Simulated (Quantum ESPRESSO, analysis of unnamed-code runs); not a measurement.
Entries from a set of simulations; values are calculated unless marked as measured.

**Si3N4 (P6_3/m):C_Si (−1), modes by finite differences (Quantum ESPRESSO)**

The cell holds 126 atoms: 53 Si, 72 N and 1 C. Its edges and angles: a = 13.212 Å, b = 13.212 Å, c = 8.735 Å, α = 90.0°, β = 90.0°, γ = 120.0°. It derives from Si3N4. Nearest the centre at fractional (0.353, 0.473, 0.583): C44 at 0.47 Å, N113 at 1.55 Å, N62 at 1.58 Å, N67 at 1.61 Å, N71 at 1.90 Å, Si89 at 2.88 Å, Si56 at 2.89 Å, Si86 at 2.89 Å. The cell carries charge −1.

| Property | Result |
| --- | --- |
| method | Quantum ESPRESSO plane-wave DFT, PBEsol, GBRV 1.5 PBEsol potentials; relaxation of all atoms of a defect supercell at fixed charge in a uniform background (and 2 further levels or steps) |
| program | Quantum ESPRESSO 7.5 and analysis of the unnamed code runs 0.2.0 |
| settings of one run | cutoff 612.256 eV, 297 bands, valence C: 4.0, N: 5.0, Si: 4.0 e, potential kinds C: us, N: us, Si: us |
| cost | 25 runs, 1.5 h in all on 8 MPI ranks of Arm Neoverse V1, shared host (the runs of this entry) |
| notes | The cell carries charge −1 in a uniform background. Limits: harmonic modes at zero temperature, one cell at the zone centre, and PBEsol’s own bond lengths, which move frequencies by a few per cent; hydrogen in a bridge or a short hydrogen bond is strongly anharmonic, and modes on the outer displaced atoms depend on the cut. |
| atoms displaced | 4 |
| highest modes | 1090, 1051, 925, 852 cm⁻¹ |
| highest mode lies on | C44, share 0.64 |

The highest mode lies at 1090 cm⁻¹, with a share of 0.64 on C44. In the relaxed cell the nearest neighbours of C44 are N62 at 1.44 Å, N113 at 1.45 Å and N67 at 1.46 Å.

[Hosts, paths, dates, database ids (printed as entryN), source tags and the programs' standing remarks are cut or masked in the printed files.]
